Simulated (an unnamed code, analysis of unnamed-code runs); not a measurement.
# V_Na in Na2WO4 (Fd-3m), charge 0, part 2 of 2

Aim: the structure, spin and electronic states of V_Na in Na2WO4 (Fd-3m) with charge 0. The model is a cell of 56 host atoms with 1 Na taken out.

unnamed code; plane-wave PAW DFT, PBEsol; relaxation and single points of a defect supercell.

So far: The structure; Relaxation, PBEsol.

**3. Levels and charges at this geometry**

Level of this step: plane-wave PAW DFT, PBEsol; single point of a neutral defect supercell on the structure relaxed with PBEsol; PAW set soft_1 (unnamed code).

This run also reports how far each state near the gap is spread, and the spin density at the nuclei.

q0_M1.point/input.yaml

```yaml
crystal:
  checkpoint: "../q0_M1.relax_smeared.run"
  host: checkpoint
basis:
  ecutwfc: 420
  xc_grid: 2
hamiltonian:
  xc: pbesol
  pseudopotentials: { kind: paw, paw: { folder: soft_1 }, xc_functional: pbe }
kpoints:
  mp_grid: { grid: [1, 1, 1] }
magnetization:
  spin_polarized: true
  initial_magnetization: 1
  spin_locking: { lock_magnetization: hard }
scf:
  occupations: { method: fermi_dirac, width: 0.01 }
  max_iter: 60
output:
  forces: true
  eigenvalues: true
  charged_corrections:
    epsilon: 2.86
    static_epsilon: 6.1
    defect_position: [0.875, 0.375, 0.625]
  eigenstates: { localisation: true }
  populations: true
  efg: {}
  band_densities: [{ bands: [v1, v1] }, { bands: [c1, c1] }]
  write_density: true
  write_potential: true
  volumetric_format: npy
  elf: true
checkpoint:
  read: "../q0_M1.relax_smeared.run"
  write: "../q0_M1.point.run"
  compress: false
  write_wavefunctions: false
  write_every: 100000
```

On the command line:

```console
dft run input.yaml --threads 4 --pin off --max-ram 7536MiB --backend cpu --events-out ev --progress --plain --runs-dir out
```

Numbers of over 12 decimals in the logs are rounded to 6 here.

Log:

```text
[...]
crystal.checkpoint: the structure is that of <dir>, a `relax` run, at its step 5: its result, under pbesol at a charge of 0 e; 55 atoms read, 0 with a starting moment; crystal.structure_sha256 for this input is
W: output.efg is read without spin–orbit coupling, which moves field gradients at and beside such atoms by some per cent and up to a factor of two; PAW files take it under magnetization.noncollinear and magnetization.spin_orbit
[...]
Crystal: 55 atoms, lattice volume = 755.765 Å³
Basis set: ecut = 420 eV, 14771 PW (Γ), exchange–correlation on 128×128×128 points (8 copies of the dense FFT grid, shifted against one another)
Bands: 275, of which v1, the nominal top of the filled ones, is band 220 counted from 1 (219 counted from 0)
Symmetry: 1 space group operations
[...]
k-points: 1
[...]
Stability of the state it starts from, as read at its close in the collinear treatment: not read negative (Ritz values of 1 − χ₀K, real part plus size of imaginary part, from 1.1 to 1.2, by its mixing steps under no symmetry); [...]
Starting moments: Σ|m| = 1 μB on 55 of 55 sites; this step starts from the density that it was given
[...]
SCF iter   1: F=—  HF=-122180.519012 eV  |F-HF|=—  |Δ(HF+E_count)|=         —  Δρ=7.93e-7 (↑2.87e-7 ↓7.93e-7)  dr2=8.14e-9  dr2_m=7.35e-10  M=1.000 μB ∫|m|=1.225 μB  β_m=0.30  ethr=5.86e-12  ⟨swp⟩=3.0  Hψ=1330  notcnv=0
[...]
SCF iter   2: F=-122180.519012 eV  HF=-122180.519012 eV  |F-HF|=3.41e-9  |Δ(HF+E_count)|=  8.73e-11  Δρ=5.92e-7 (↑2.15e-7 ↓5.92e-7)  dr2=4.90e-9  dr2_m=3.90e-10  M=1.000 μB ∫|m|=1.225 μB  ethr=1.85e-12  ⟨swp⟩=6.0  Hψ=2314  notcnv=0
SCF 1 converged in 2 iterations: F = -122180.519012 eV  dr2 = 4.90e-9
[...]
SCF converged after 2 iterations
[...]
Magnetization: 1.0000 μB (220.0000 up, 219.0000 down)
Absolute magnetization: 1.2253 μB (∫|ρ↑−ρ↓|, with the PAW one-centre terms)
[...]
Per-site moments (μB) at R_I (Å): [(-3.182261854407237e-5, 0.961554), (-2.9902628338796832e-5, 0.983087), (-3.22565700980799e-5, 0.961603), [... 52 left out ...]
Free energy (F): -122180.519012 eV
[...]
Internal energy: -122180.503080 eV  (E = F + TS)
E sigma→0 (E₀):  -122180.511046 eV
Entropy (-TS):   -0.015931 eV (-0.290 meV/atom)
Fermi energy:    4.061704 (↑ 6.526608, ↓ 4.061704) eV
[...]
--- Forces (eV/Å), atoms counted from 1 ---
  atom   1  Na    -0.00048410    -0.00007206    -0.00024816
  atom   2  Na    -0.00041589    -0.00000498     0.00039345
  atom   3  Na    -0.00012295     0.00119645     0.00069766
  [... 3 atoms left out ...]
  atom   7  Na     0.00121987    -0.00077872     0.00067189
  atom   8  Na     0.00008374    -0.00003788    -0.00004223
  [... 5 atoms left out ...]
  atom  14  Na    -0.00009234    -0.00044286    -0.00128853
  [... 12 atoms left out ...]
  atom  27  O     -0.00087053    -0.00013614    -0.00008469
  atom  28  O      0.00215970    -0.00200454     0.00233454
  [... 9 atoms left out ...]
  atom  38  O     -0.00078553    -0.00044890    -0.00118349
  [... 3 atoms left out ...]
  atom  42  O     -0.00037009     0.00043498     0.00093854
  [... 3 atoms left out ...]
  atom  46  O      0.00097975    -0.00101095     0.00111930
  [... 7 atoms left out ...]
  atom  54  O     -0.00133397    -0.00090934    -0.00156488
  [... 1 atom left out ...]
  max |Σ_I F_I| component: 3.65e-5 eV/Å
--- PAW observables at the nuclei: V_zz in 10²¹ V/m², potentials from the cell's mean, atoms counted from 1 ---
  [... 4 lines on atoms farther from the defect left out ...]
  atom   3  Na V_zz =    +0.983250   η = 0.2369   by run symmetry: allowed
            electrostatic potential = -979.654954 V   contact ρ = 5894.991127 e/Å³   contact ρ_s (e/Å³): all electrons -0.007451, valence -0.007333
  [... 6 lines on atoms farther from the defect left out ...]
  atom   7  Na V_zz =    +0.982835   η = 0.2374   by run symmetry: allowed
[...]
atom   8  Na V_zz =    +0.981580   η = 0.2376   by run symmetry: allowed
[...]
atom  14  Na V_zz =    +0.982907   η = 0.2378   by run symmetry: allowed
[...]
atom  27  O  V_zz =    -1.209418   η = 0.2432   by run symmetry: allowed
[...]
atom  28  O  V_zz =    -1.211655   η = 0.2418   by run symmetry: allowed
[...]
atom  38  O  V_zz =    -1.214403   η = 0.2349   by run symmetry: allowed
[...]
atom  42  O  V_zz =    -1.214714   η = 0.2358   by run symmetry: allowed
[...]
atom  46  O  V_zz =    -1.209172   η = 0.2445   by run symmetry: allowed
[...]
atom  54  O  V_zz =    -1.209581   η = 0.2424   by run symmetry: allowed
[...]
--- Band table (eV) ---
[...]
--- Löwdin populations: 55 sites ---
  site symbol       q [e]    m [muB]
     0     Na      8.2648    -0.0009
     1     Na      8.2684    -0.0008
     2     Na      8.2648    -0.0009
  [... 3 atoms left out ...]
     6     Na      8.2648    -0.0009
     7     Na      8.2648    -0.0009
  [... 5 atoms left out ...]
    13     Na      8.2648    -0.0009
  [... 12 atoms left out ...]
    26      O      6.6579     0.0500
    27      O      6.6580     0.0501
  [... 9 atoms left out ...]
    37      O      6.6578     0.0503
  [... 3 atoms left out ...]
    41      O      6.6578     0.0503
  [... 3 atoms left out ...]
    45      O      6.6579     0.0500
  [... 7 atoms left out ...]
    53      O      6.6579     0.0501
  [... 1 atom left out ...]
  spilling = 0.004726 (of n_electrons = 439.000000)
--- Band densities, each state counted as filled ---
  window                                       electrons  max residual (eV)  cut levels
  bands: [v1, v1]                    1.000000 + 1.000000             8.4e-9           1
  bands: [c1, c1]                    1.000000 + 1.000000             6.0e-6           0
```

The job ended after 16 s (4 threads of Arm Neoverse V1, shared host; peak memory 1.3 GiB).

States next to the filling edge at the first k-point, on the run's own zero (eigenstates.tsv). The participation number counts the atoms that a state is spread over, of 55; bands count from 0.

| spin | band | energy (eV) | occupation | participation | largest share on | share |
| --- | --- | --- | --- | --- | --- | --- |
| down | 214 | 3.961 | 1.00 | 21.5 | O33 | 0.10 |
| down | 215 | 3.961 | 1.00 | 21.5 | O33 | 0.10 |
| down | 216 | 3.996 | 1.00 | 14.5 | O27 | 0.10 |
| down | 217 | 4.032 | 0.95 | 24.9 | O30 | 0.05 |
| down | 218 | 4.061 | 0.53 | 23.8 | O28 | 0.08 |
| down | 219 | 4.061 | 0.53 | 23.7 | O38 | 0.07 |
| down | 220 | 9.058 | 0.00 | 52.0 | W20 | 0.02 |
| down | 221 | 9.295 | 0.00 | 12.6 | W22 | 0.18 |
| down | 222 | 9.295 | 0.00 | 12.6 | W22 | 0.18 |
| down | 223 | 9.324 | 0.00 | 14.2 | W22 | 0.16 |
| down | 224 | 9.324 | 0.00 | 14.2 | W17 | 0.16 |
| up | 214 | 3.902 | 1.00 | 15.1 | O38 | 0.10 |
| up | 215 | 3.905 | 1.00 | 23.5 | O33 | 0.07 |
| up | 216 | 3.905 | 1.00 | 23.5 | O33 | 0.07 |
| up | 217 | 3.975 | 1.00 | 26.7 | O33 | 0.06 |
| up | 218 | 3.975 | 1.00 | 26.7 | O46 | 0.06 |
| up | 219 | 3.998 | 1.00 | 24.9 | O26 | 0.05 |
| up | 220 | 9.053 | 0.00 | 51.9 | W20 | 0.02 |
| up | 221 | 9.284 | 0.00 | 12.9 | W22 | 0.18 |
| up | 222 | 9.284 | 0.00 | 12.9 | W22 | 0.18 |
| up | 223 | 9.313 | 0.00 | 14.3 | W22 | 0.16 |
| up | 224 | 9.313 | 0.00 | 14.3 | W17 | 0.16 |

Valence electrons by atom (Löwdin), nearest atoms first, with the excess over far atoms of the same element, which can also hold differences between inequivalent host sites (the log counts sites from 0):

| atom | distance from the centre (Å) | electrons | excess |
| --- | --- | --- | --- |
| O46 | 2.51 | 6.658 | -0.065 |
| O54 | 2.52 | 6.658 | -0.065 |
| O42 | 2.52 | 6.658 | -0.065 |
| O27 | 2.52 | 6.658 | -0.065 |
| O38 | 2.52 | 6.658 | -0.065 |
| O28 | 2.52 | 6.658 | -0.065 |
| Na3 | 3.09 | 8.265 | -0.006 |
| Na7 | 3.09 | 8.265 | -0.006 |

The largest moments in the atoms' spheres: O48 0.04, O34 0.04, O49 0.04, O35 0.04, O32 0.04, O51 0.04 μB.

Contact couplings A = (2/3) μ0 ge μB gN μN ρs / (2S h), for each element's most abundant magnetic isotope:

| atom | isotope | distance from the centre (Å) | contact spin density (e/Å³) | A (MHz) |
| --- | --- | --- | --- | --- |
| W20 | 183W | 3.86 | -0.281 | -7.9 |
| W18 | 183W | 3.86 | -0.281 | -7.9 |
| W21 | 183W | 3.86 | -0.281 | -7.8 |
| W16 | 183W | 3.86 | -0.281 | -7.8 |
| W19 | 183W | 3.86 | -0.280 | -7.8 |
| W23 | 183W | 3.86 | -0.280 | -7.8 |
| W17 | 183W | 5.92 | -0.166 | -4.6 |
| W22 | 183W | 5.91 | -0.165 | -4.6 |
| O34 | 17O | 3.92 | 0.0147 | -1.3 |
| O48 | 17O | 3.92 | 0.0147 | -1.3 |

Spin density in the ac plane at fractional y = 0.375, through the centre, with atoms of Na and O within 0.45 Å of it.

Values in units of 1e-2 e/Å³, 13 rows by 16 columns, each cell a mean:
```
 0.0  0.0  0.0  0.0  0.1  0.4  0.3  0.0  0.0  0.0  0.0  0.0  0.1  2.0  4.1  0.3
 0.0  0.0  0.0  0.0  0.1  1.6  2.1  0.2  0.0  0.0  0.0  0.0  0.0  0.8  4.3  1.1
 0.0  0.0  0.0  0.0  0.0  0.6  1.3  0.2  0.0  0.0  0.0  0.0  0.0  0.1  0.5  0.2
 0.1  0.5  0.6  0.1  0.0  0.0  0.0  0.0  0.2  0.2  0.0  0.0  0.0  0.0  0.0  0.0
 0.1  1.9  4.9  3.5  0.3  0.0  0.0  0.1  1.6  4.6  1.4  0.2  0.0  0.0  0.0  0.0
 0.0  0.1  0.8  1.1  0.1  0.0  0.0  0.0  0.7  2.2  2.3  0.3  0.0  0.0  0.0  0.0
 0.0  0.0  0.0  0.0  0.0  0.2  0.2  0.0 -0.1  0.0  0.1  0.0  0.0  0.1  0.1  0.0
 0.0  0.0  0.0  0.0  0.1  1.5  2.5  0.2  0.0  0.0  0.0  0.0  0.3  2.3  0.9  0.0
 0.0  0.0  0.0  0.0  0.0  0.3  1.4  0.3  0.0  0.0  0.0  0.0  0.2  3.7  4.3  0.3
 0.0  0.0  0.0  0.0  0.0  0.0  0.1  0.0  0.0  0.0  0.0 -0.1  0.0  0.8  1.2  0.2
 0.2  1.1  0.3  0.1  0.0  0.0  0.0  0.0  0.1  0.8  1.0  0.3  0.0  0.0  0.0  0.0
 0.3  2.4  1.8  0.3  0.0  0.0  0.0  0.0  0.1  0.7  2.6  1.0  0.0  0.0  0.0  0.0
-0.1  0.1  0.2  0.1  0.0  0.0  0.0  0.0  0.0  0.0  0.1  0.1  0.0  0.1  0.2  0.0
```
Columns run along a (9.1 Å), rows up along c (9.1 Å). Atoms in or near the plane, at fractional coordinates: Na at (0.12, 0.38), Na at (0.64, 0.86), Na at (0.38, 0.12), O at (0.15, 0.64), O at (0.63, 0.13), O at (0.37, 0.87), O at (0.86, 0.35), O at (0.12, 0.12), O at (0.60, 0.61), O at (0.38, 0.38), O at (0.89, 0.90).

Valence density in the ac plane at fractional y = 0.375, through the centre, with atoms of Na and O within 0.45 Å of it. It is the smooth field of the valence electrons, not physical close to the nuclei.

Ten steps, logarithmic in the rise over the least value, from '0' (0 e/Å³) to '9' (19 e/Å³), each cell a mean:
```
21100000122100001100124443
11000001355310135520146763
10000013577521279851146763
10000013577520279851125542
00000112454310136520012221
00011222222100011100000000
01234321110000122100000000
01466531000001344310000000
02577631000013577420000000
01466421000013577420000000
00233210000112455310000000
00011000011112222100000000
01221001233321110000011100
03785201466531000000134321
15997212577631000001357641
13785101466521000001367742
01232001233210000011356531
00110000011100011112233310
01222100122100123322111100
13554211377411246542100000
24676311699611367752100000
24675311588611356642000001
23443200144200134321000011
22221000011000011100011222
```
Columns run along a (9.1 Å), rows up along c (9.1 Å). Atoms in or near the plane, at fractional coordinates: Na at (0.12, 0.38), Na at (0.64, 0.86), Na at (0.38, 0.12), O at (0.15, 0.64), O at (0.63, 0.13), O at (0.37, 0.87), O at (0.86, 0.35), O at (0.12, 0.12), O at (0.60, 0.61), O at (0.38, 0.38), O at (0.89, 0.90).

ELF in the ac plane at fractional y = 0.375, through the centre, with atoms of Na and O within 0.45 Å of it. It is the smooth field of the valence electrons, not physical close to the nuclei.

Ten even steps from '_' (0.00) to '@' (0.84), each cell a mean:
```
::....::..____::**####**::______________--%%@@@@%%++
==..________::##@@@@@@@@**__..==****--__++@@%%##%%%%
++..______..==%%@@##%%@@%%..::**==++++..==@@%%**%%@@
==..______..--##@@####@@##__::**==++++..--@@@@@@@@%%
..____........==%%@@@@%%++____==++++--__..**%%%%##==
__..--++==::....--**##++..______....______::====--..
__==##@@%%**--....::::..__::++**++==::______________
--##@@@@%%@@##--..______..**@@@@@@@@**::____________
==%%@@%%**%%%%==..____..==%%@@##%%@@%%==____________
--##@@@@@@@@##--______..--%%%%**##@@%%==____________
..==##@@@@%%==..____....::++%%@@@@@@**::____________
______..::::____::====::..::==####**::______::..____
__..----..____--##%%%%**--....::--..____::++****==..
__++******::__**@@@@%%@@**::..________::**@@@@@@%%--
__++++--**--..##@@##**%%%%==..______..++%%@@%%@@@@++
__==******::..**@@@@%%@@%%==________..++%%%%++%%@@**
__..----::____==%%@@@@%%++..____..__..::**@@%%@@@@++
____......______::----::..__..--==--....--**%%%%**::
..++######==..____::::____..++##%%##==::..::====..__
++%%@@@@@@%%::__==****++__::%%@@%%%%%%==..__..____..
##@@%%**@@@@--..**====**::::@@@@**##@@**::________::
++%%%%##@@@@--..**++++**..::%%@@%%%%@@**::________..
::**%%@@@@##::__::++++--__..**@@@@@@##--____..::....
..::++##**--________________::--====::____--****==::
```
Columns run along a (9.1 Å), rows up along c (9.1 Å). Atoms in or near the plane, at fractional coordinates: Na at (0.12, 0.38), Na at (0.64, 0.86), Na at (0.38, 0.12), O at (0.15, 0.64), O at (0.63, 0.13), O at (0.37, 0.87), O at (0.86, 0.35), O at (0.12, 0.12), O at (0.60, 0.61), O at (0.38, 0.38), O at (0.89, 0.90).

From the caveats of place-levels on the PBEsol run of this state at the zone centre alone, each cut to its opening words:

- charge 0 (1 μB): its only k-point is the zone centre, where a defect's energies can be off by tenths of an eV or more
- charge 0 (1 μB): flagged: stability check not made

**4. Outcome**

```yaml
charge: 0
total_moment: 1.00 μB, locked in the input
energy_gained_in_the_first_finished_relaxation_of_this_state_as_set_up: 1.73 eV, from the randomly displaced start
largest_displacement_from_the_ideal_sites: 0.14 Å
atoms_nearest_to_the_centre: O 2.51, O 2.52, O 2.52, O 2.52, O 2.52, O 2.52 Å
states_at_the_filling_edge: filled in part
largest_moment_in_an_atom_s_sphere: 0.04 μB on O48; 5 others come within a tenth of that
```

At charge 0 the cell relaxes by 1.73 eV from its start (a figure that depends in part on that start) in its first finished relaxation; after the last one (PBEsol) atoms stand up to 0.14 Å from the ideal sites. place-levels (PBEsol) holds charge 0 at 1 μB, and puts (0/−1) at 0.31 eV above the valence top, with a gap of 4.98 eV. The energy fell by 1.727 eV from the randomly displaced start; against the sites as typed, Na8 ends farthest off, by 0.14 Å, once the mean shift is taken out. Under PBEsol at the zone centre alone, some levels at the filling edge are filled in part, under a smearing of 0.01 eV. What this leaves open: sampling at the zone centre alone can move energies of charged and open-shell states by tenths of an eV or more in cells of this size; PBEsol makes the gap too small and tends to spread out bound carriers; spin–orbit coupling, which can matter with heavy atoms, is left out.

[Logs are printed without paths, hosts, clocks, repeated set-up lines and the standing remarks that a program may print on its own settings, such as how far it seeks lower states.]

[Hosts, paths, dates, database ids (printed as entryN), source tags and the programs' standing remarks are cut or masked in the printed files.]

[A defect's name tells the site on which it was built; relaxed atoms can leave that site.]

[For some hosts the program warned that the k-mesh of the response run may be too coarse for force constants and the static dielectric constant; such warnings are not shown here.]
